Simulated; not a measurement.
# Mg_i (4-fold void) (+2) in a 56-atom cell of MgSc2S4 (Fd-3m), part 2 of 2

How does the lattice of MgSc2S4 (Fd-3m) respond to Mg_i (4-fold void) at charge +2, and which states lie at the filling edge? The model is a cell of 56 host atoms with 1 Mg put in.

Plane-wave PAW DFT, PBEsol and LDA; relaxation and single points of a defect supercell at fixed charge in a uniform background.

So far: Starting point; Relaxing the atoms, PBEsol.

## 3. Levels and charges at this geometry

Level of this step: plane-wave PAW DFT, PBEsol; single point of a charged defect supercell on the structure relaxed with PBEsol.

Defect states can disperse in a cell of this size, so the energy is taken again at a 2×2×2 shifted mesh, on the relaxed structure. This run also reports how far each state near the gap is spread.

The sampling is now a 2×2×2 shifted mesh.

File qp2.point/input.yaml:

```yaml
crystal:
  checkpoint: "../qp2.relax.run"
  host: checkpoint
total_charge: 2
basis:
  ecutwfc: 420
  xc_grid: 2
hamiltonian:
  xc: pbesol
kpoints:
  mp_grid: { grid: [2, 2, 2], shift: [0.5, 0.5, 0.5] }
scf:
  occupations: { method: fermi_dirac, width: 0.01 }
  max_iter: 80
output:
  forces: true
  eigenvalues: true
  charged_corrections:
    epsilon: 6.61
    static_epsilon: 15.67
    defect_position: [0.161988, 0.125, 0.088012]
  eigenstates: { localisation: true }
  populations: true
checkpoint:
  read: "../qp2.relax.run"
  write: "../qp2.point.run"
  compress: false
  write_wavefunctions: false
  write_every: 100000
```

Started as:

```bash
$ dft run input.yaml --threads 4 --pin off --max-ram 14131MiB --backend cpu --events-out ev --progress --plain --runs-dir out
```

Numbers of over 12 decimals in the logs are rounded to 6 here.

The program printed:

```text
[...]
crystal.checkpoint: the structure is that of <dir>, a `relax` run, at its step 6: its result, under pbesol at a charge of 2 e; 57 atoms read, 0 with a starting moment; crystal.structure_sha256 for this input is
[...]
Crystal: 57 atoms, lattice volume = 1184.527 Å³
Basis set: ecut = 420 eV, 23031 PW (Γ), exchange–correlation on 144×144×144 points (8 copies of the dense FFT grid, shifted against one another)
Bands: 285, of which v1, the nominal top of the filled ones, is band 228 counted from 1 (227 counted from 0)
Symmetry: 1 space group operations
[...]
k-points: 4 of 8 (time reversal used)
[...]
SCF iter   7: F=-79424.319312 eV  HF=-79424.319312 eV  |F-HF|=3.32e-9  |Δ(HF+E_count)|=   2.81e-8  Δρ=1.07e-6  dr2=2.64e-8  ethr=2.19e-11  ⟨swp⟩=4.0  Hψ=3166  notcnv=0
SCF 1 converged in 7 iterations: F = -79424.319312 eV  dr2 = 2.64e-8
[...]
SCF converged after 7 iterations
Free energy (F): -79424.319312 eV
[...]
Internal energy: -79424.319312 eV  (E = F + TS)
E sigma→0 (E₀):  -79424.319312 eV
Fermi energy:    6.920803 eV
[...]
--- Forces (eV/Å), atoms counted from 1 ---
  atom   1  Mg     0.01117862     0.00726709     0.00199589
  atom   2  Mg    -0.00476517    -0.00216854    -0.00251150
  [... 2 atoms left out ...]
  atom   5  Mg    -0.00342495    -0.00775074    -0.01210937
  [... 11 atoms left out ...]
  atom  17  Sc     0.00590441    -0.00105718    -0.00242419
  [... 7 atoms left out ...]
  atom  25  S      0.00061090     0.00101308    -0.00001912
  [... 9 atoms left out ...]
  atom  35  S     -0.00470493    -0.00425556    -0.00424440
  [... 1 atom left out ...]
  atom  37  S      0.00373894     0.00074668     0.00331388
  [... 8 atoms left out ...]
  atom  46  S     -0.00487454    -0.00664078    -0.00521535
  [... 2 atoms left out ...]
  atom  49  S      0.00135392    -0.00071621     0.00126531
  [... 3 atoms left out ...]
  atom  53  S      0.00327569     0.00400209     0.00499425
  [... 3 atoms left out ...]
  atom  57  Mg    -0.00622235    -0.00088889     0.00607722
  max |Σ_I F_I| component: 4.03e-6 eV/Å
--- Charged-cell corrections in eV (Makov–Payne, q = +2.000 e, ε = 6.610 of the electrons, 15.670 with the ions) ---
[...]
E_corr1          = +1.168343  (monopole, q²α_M/2εL)
  F Makov-Payne    = n/a  (the rows are of the electrons' constant alone; dft place-levels tells what screens the charge)
[...]
--- Band table (eV) ---
[...]
[... further k-points left out ...]
--- Löwdin populations: 57 sites ---
  site symbol       q [e]
     0     Mg      8.5543
     1     Mg      8.5497
  [... 2 atoms left out ...]
     4     Mg      8.5543
  [... 11 atoms left out ...]
    16     Sc     10.1614
  [... 7 atoms left out ...]
    24      S      6.7778
  [... 9 atoms left out ...]
    34      S      6.7772
  [... 1 atom left out ...]
    36      S      6.7772
  [... 8 atoms left out ...]
    45      S      6.7774
  [... 2 atoms left out ...]
    48      S      6.7778
  [... 3 atoms left out ...]
    52      S      6.7775
  [... 3 atoms left out ...]
    56     Mg      8.5537
  spilling = 0.005094 (of n_electrons = 456.000000)
```

It took 86 s on 4 threads of Intel Xeon Platinum 8375C at 2.90GHz (Ice Lake), shared host; peak memory 5.7 GiB; 5.2 min of CPU time.

Under PBEsol at a 2×2×2 shifted mesh the largest force component on this structure is 0.01 eV/Å.

From eigenstates.tsv, first k-point; energies on the run's zero. The participation number counts the atoms that a state is spread over, of 57; bands count from 0.

```csv
spin,band,energy (eV),occupation,participation,largest share on,share
both,222,5.569,2.00,16.1,S40,0.10
both,223,5.591,2.00,30.3,S32,0.07
both,224,5.591,2.00,30.2,S32,0.07
both,225,5.715,2.00,31.9,S29,0.05
both,226,5.962,2.00,37.2,S41,0.04
both,227,5.962,2.00,37.2,S41,0.04
both,228,7.838,0.00,28.8,Sc10,0.07
both,229,8.052,0.00,28.5,Sc10,0.07
both,230,8.053,0.00,28.5,Sc9,0.06
both,231,8.207,0.00,30.3,Sc22,0.06
both,232,8.208,0.00,30.3,Sc14,0.07
```

Under PBEsol at the first k-point of a 2×2×2 shifted mesh, the highest filled state is spread over 37 of 57 atoms, and the lowest empty one, 1.88 eV above it, is spread over 29 of 57 atoms.

Löwdin populations of the atoms near the centre, and their excess over far atoms of the same element, which can also hold differences between inequivalent host sites (the log counts sites from 0):

```csv
atom,distance from the centre (Å),electrons,excess
Mg57,0.54,8.554,0.004
S25,2.26,6.778,0.099
S49,2.27,6.778,0.099
S53,2.68,6.777,0.099
S46,2.69,6.777,0.099
Mg5,2.79,8.554,0.005
Mg1,2.80,8.554,0.005
S37,3.04,6.777,0.099
```

## 4. Levels and charges at this geometry, LDA

LDA on the same structure is run to see how far the result rests on the functional, though not on the errors that semilocal functionals share; the sampling changes too, to one point at (¼, ¼, ¼), so differences hold both changes. This run also reports how far each state near the gap is spread.

The sampling is now one point at (¼, ¼, ¼).

qp2.lda/input.yaml, as its differences from qp2.point/input.yaml of step 3:

```diff
@@ -8,5 +8,5 @@
 hamiltonian:
-  xc: pbesol
+  xc: lda
 kpoints:
-  mp_grid: { grid: [2, 2, 2], shift: [0.5, 0.5, 0.5] }
+  mp_grid: { grid: [1, 1, 1], shift: [0.25, 0.25, 0.25] }
 scf:
@@ -24,4 +24,3 @@
 checkpoint:
-  read: "../qp2.relax.run"
-  write: "../qp2.point.run"
+  write: "../qp2.lda.run"
   compress: false
```

The program printed:

```text
[...]
Crystal: 57 atoms, lattice volume = 1184.527 Å³
Basis set: ecut = 420 eV, 23031 PW (Γ), exchange–correlation on 144×144×144 points (8 copies of the dense FFT grid, shifted against one another)
Bands: 285, of which v1, the nominal top of the filled ones, is band 228 counted from 1 (227 counted from 0)
Symmetry: 1 space group operations
[...]
k-points: 1
[...]
SCF iter   1: F=—  HF=-78482.469220 eV  |F-HF|=—  |Δ(HF+E_count)|=         —  Δρ=9.90e-3  dr2=2.15e0  ethr=1.77e-3  ⟨swp⟩=6.0  Hψ=1022  notcnv=0  defer=10
[...]
SCF iter   9: F=-78481.945369 eV  HF=-78481.945369 eV  |F-HF|=1.64e-8  |Δ(HF+E_count)|=   6.82e-9  Δρ=1.07e-6  dr2=2.38e-8  ethr=2.19e-11  ⟨swp⟩=5.0  Hψ=847  notcnv=0
SCF 1 converged in 9 iterations: F = -78481.945369 eV  dr2 = 2.38e-8
[...]
SCF converged after 9 iterations
Free energy (F): -78481.945369 eV
[...]
[... 8 atoms left out ...]
  atom  46  S      0.04111788    -0.00906702     0.04149172
  [... 2 atoms left out ...]
  atom  49  S      0.04797744     0.04596783    -0.00102054
  [... 3 atoms left out ...]
  atom  53  S     -0.04340891     0.00651196    -0.04095867
  [... 3 atoms left out ...]
  atom  57  Mg    -0.00503974    -0.00074290     0.00482751
  max |Σ_I F_I| component: 4.00e-7 eV/Å
[...]
E_corr1          = +1.168343  (monopole, q²α_M/2εL)
[...]
--- Band table (eV) ---
[...]
--- Löwdin populations: 57 sites ---
  site symbol       q [e]
     0     Mg      8.5680
     1     Mg      8.5607
[...]
4     Mg      8.5680
[...]
16     Sc     10.1813
[...]
24      S      6.7632
[...]
34      S      6.7626
  [... 1 atom left out ...]
    36      S      6.7626
  [... 8 atoms left out ...]
    45      S      6.7628
  [... 2 atoms left out ...]
    48      S      6.7632
  [... 3 atoms left out ...]
    52      S      6.7629
  [... 3 atoms left out ...]
    56     Mg      8.5588
  spilling = 0.005122 (of n_electrons = 456.000000)
[key lines of the parts left out:]
Fermi energy:    6.709113 eV
```

Wall time 23 s (4 threads); peak memory 1.9 GiB; 83 s of CPU time.

Under LDA at one point at (¼, ¼, ¼) the largest force component on this structure is 0.06 eV/Å.

Under LDA at one point at (¼, ¼, ¼), the highest filled state is spread over 37 of 57 atoms, and the lowest empty one, 1.79 eV above it, is spread over 29 of 57 atoms.

## 5. A variation

A result that moves with a numerical setting isn't converged in it, so settings are changed against the first run's last step.

File qp2.try0/input.yaml:

```yaml
crystal:
  lattice:
    - [10.58071308, 0.0, 0.0]
    - [0.0, 10.58071308, 0.0]
    - [0.0, 0.0, 10.58071308]
  atoms:
    - { symbol: Mg, position: [-0.02462394, -0.0248855, -0.02388808] }
    - { symbol: Mg, position: [0.00370669, 0.49986037, 0.50014158] }
[... 2 atom lines left out ...]
    - { symbol: Mg, position: [0.27382385, 0.27376377, 0.27441789] }
[... 8 atom lines left out ...]
    - { symbol: Sc, position: [0.37627551, 0.8736051, 0.12478339] }
[... 2 atom lines left out ...]
    - { symbol: Sc, position: [0.37590836, 0.12448684, 0.87374176] }
[... 3 atom lines left out ...]
    - { symbol: Sc, position: [0.12495517, 0.37535587, 0.87352011] }
[... 3 atom lines left out ...]
    - { symbol: S, position: [0.37321844, 0.12185601, 0.12203451] }
[... 9 atom lines left out ...]
    - { symbol: S, position: [0.87715308, 0.12760744, 0.1276328] }
[... 1 atom line left out ...]
    - { symbol: S, position: [0.12211178, 0.12146408, 0.37264121] }
[... 8 atom lines left out ...]
    - { symbol: S, position: [0.12812692, 0.87651154, 0.12753093] }
[... 2 atom lines left out ...]
    - { symbol: S, position: [0.1276461, 0.12708328, 0.87652663] }
[... 3 atom lines left out ...]
    - { symbol: S, position: [0.12232708, 0.37253002, 0.12171912] }
[... 3 atom lines left out ...]
    - { symbol: Mg, position: [0.12563242, 0.12457186, 0.12411055] }
  host:
    repeats: [1, 1, 1]
    atoms:
      - { symbol: Mg, position: [0.0, 0.0, 0.0] }
      - { symbol: Mg, position: [0.0, 0.5, 0.5] }
      # ... 54 more atoms of the perfect host
total_charge: 2
basis:
  ecutwfc: "700 eV"
  xc_grid: 2
hamiltonian:
  xc: pbesol
kpoints:
  mp_grid: { grid: [1, 1, 1], shift: [0.25, 0.25, 0.25] }
scf:
  occupations: { method: fixed }
  max_iter: 80
output:
  forces: true
  eigenvalues: true
  charged_corrections:
    epsilon: 6.61
    static_epsilon: 15.67
    defect_position: [0.161988, 0.125, 0.088012]
```

The program printed:

```text
[...]
Crystal: 57 atoms, lattice volume = 1184.527 Å³
Basis set: ecut = 700 eV, 49941 PW (Γ), exchange–correlation on 192×192×192 points (8 copies of the dense FFT grid, shifted against one another)
Bands: 285, of which v1, the nominal top of the filled ones, is band 228 counted from 1 (227 counted from 0)
Symmetry: 1 space group operations
[...]
k-points: 1
[...]
SCF iter   1: F=—  HF=-79424.727720 eV  |F-HF|=—  |Δ(HF+E_count)|=         —  Δρ=8.76e-3  dr2=1.65e0  ethr=1.77e-3  ⟨swp⟩=5.0  Hψ=987  notcnv=0  defer=54
[...]
SCF iter   3: F=—  HF=-79424.334421 eV  |F-HF|=—  |Δ(HF+E_count)|=   1.41e-2  Δρ=1.30e-3  dr2=2.35e-2  ethr=1.64e-5  ⟨swp⟩=3.0  Hψ=334  notcnv=0  defer=33
automatic band count: iteration 3 solves 264 bands in place of 285: the levels show a gap, and the empty bands left out lie too high to hold charge; the band table lists the bands solved (type scf.n_extra_bands for more)
SCF iter   4: F=—  HF=-79424.327501 eV  |F-HF|=—  |Δ(HF+E_count)|=   6.92e-3  Δρ=2.10e-4  dr2=7.61e-4  ethr=5.15e-6  ⟨swp⟩=3.0  Hψ=466  notcnv=0  defer=33
[...]
SCF iter   9: F=-79424.328514 eV  HF=-79424.328514 eV  |F-HF|=8.73e-9  |Δ(HF+E_count)|=   1.49e-7  Δρ=1.15e-6  dr2=2.85e-8  ethr=2.19e-11  ⟨swp⟩=14.0  Hψ=1279  notcnv=0
SCF 1 converged in 9 iterations: F = -79424.328514 eV  dr2 = 2.85e-8
[...]
SCF converged after 9 iterations
Free energy (F): -79424.328514 eV
[...]
Internal energy: -79424.328514 eV  (E = F + TS)
E sigma→0 (E₀):  -79424.328514 eV
Fermi energy:    5.962176 eV
[...]
--- Forces (eV/Å), atoms counted from 1 ---
  atom   1  Mg     0.01299057     0.00906075     0.00372830
  atom   2  Mg     0.00127682    -0.00126096    -0.00156703
  [... 2 atoms left out ...]
  atom   5  Mg    -0.00516800    -0.00952962    -0.01393004
  [... 11 atoms left out ...]
  atom  17  Sc     0.00597564    -0.00097709    -0.00255770
  [... 7 atoms left out ...]
  atom  25  S      0.00097664    -0.00390982    -0.00471030
  [... 9 atoms left out ...]
  atom  35  S     -0.00464681     0.00086548     0.00092408
  [... 1 atom left out ...]
  atom  37  S     -0.00139182    -0.00440745     0.00327603
  [... 8 atoms left out ...]
  atom  46  S      0.00013972    -0.00670476    -0.00006964
  [... 2 atoms left out ...]
  atom  49  S      0.00604400     0.00403693     0.00081812
  [... 3 atoms left out ...]
  atom  53  S     -0.00183867     0.00413718     0.00010530
  [... 3 atoms left out ...]
  atom  57  Mg    -0.00614681    -0.00087154     0.00598061
  max |Σ_I F_I| component: 1.04e-6 eV/Å
[...]
E_corr1          = +1.168343  (monopole, q²α_M/2εL)
[...]
--- Band table (eV) ---
[...]
```

The job ended after 38 s (4 threads; peak memory 3.7 GiB; 2.3 min of CPU time).

The change under test: basis.ecutwfc = "700 eV" (was 420). Keys that steer the run, such as step limits, occupations and the start, can differ too, as the input shows.

The energy moves by -0.022 eV against the sound run on this structure.

## 6. Summary of results

```json
{
  "charge": "+2",
  "total moment": "none, the run has no spin polarisation",
  "energy gained in the first finished relaxation of this state as set up": "2.70 eV, from the start as set up",
  "largest displacement from the places given at the start (PBEsol)": "0.54 Å",
  "neighbours of Mg57 (PBEsol)": "S 2.62, S 2.62, S 2.62, S 2.63, S 2.63, S 2.63 Å",
  "highest filled state at the first k-point (PBEsol, 2×2×2 shifted mesh)": "spread over 37 of 57 atoms",
  "lowest empty state at the first k-point (PBEsol, 2×2×2 shifted mesh)": "1.88 eV above it, spread over 29 of 57 atoms",
  "highest filled state at the first k-point (LDA, one point at (¼, ¼, ¼))": "spread over 37 of 57 atoms",
  "lowest empty state at the first k-point (LDA, one point at (¼, ¼, ¼))": "1.79 eV above it, spread over 29 of 57 atoms"
}
```

In words: At charge +2 the cell relaxes by 2.70 eV from its start (a figure that depends in part on that start) in its first finished relaxation; after the last one (PBEsol) atoms stand up to 0.54 Å from the places given at the start; at the first k-point (PBEsol, 2×2×2 shifted mesh) the highest filled state is spread over 37 of 57 atoms and the lowest empty one lies 1.88 eV above it. The energy fell by 2.701 eV from the randomly displaced start; against the sites as typed, Mg57 ends farthest off, by 0.54 Å, once the mean shift is taken out. Keep in mind (PBEsol results): PBEsol makes the gap too small and tends to spread out bound carriers.

[Logs are printed without paths, hosts, clocks, repeated set-up lines and the standing remarks that a program may print on its own settings, such as how far it seeks lower states.]

[Hosts, paths, dates, database ids (printed as entryN), source tags and the programs' standing remarks are cut or masked in the printed files.]

[A defect's name tells the site on which it was built; relaxed atoms can leave that site.]

[For some hosts the program warned that the k-mesh of the response run may be too coarse for force constants and the static dielectric constant; such warnings are not shown here.]
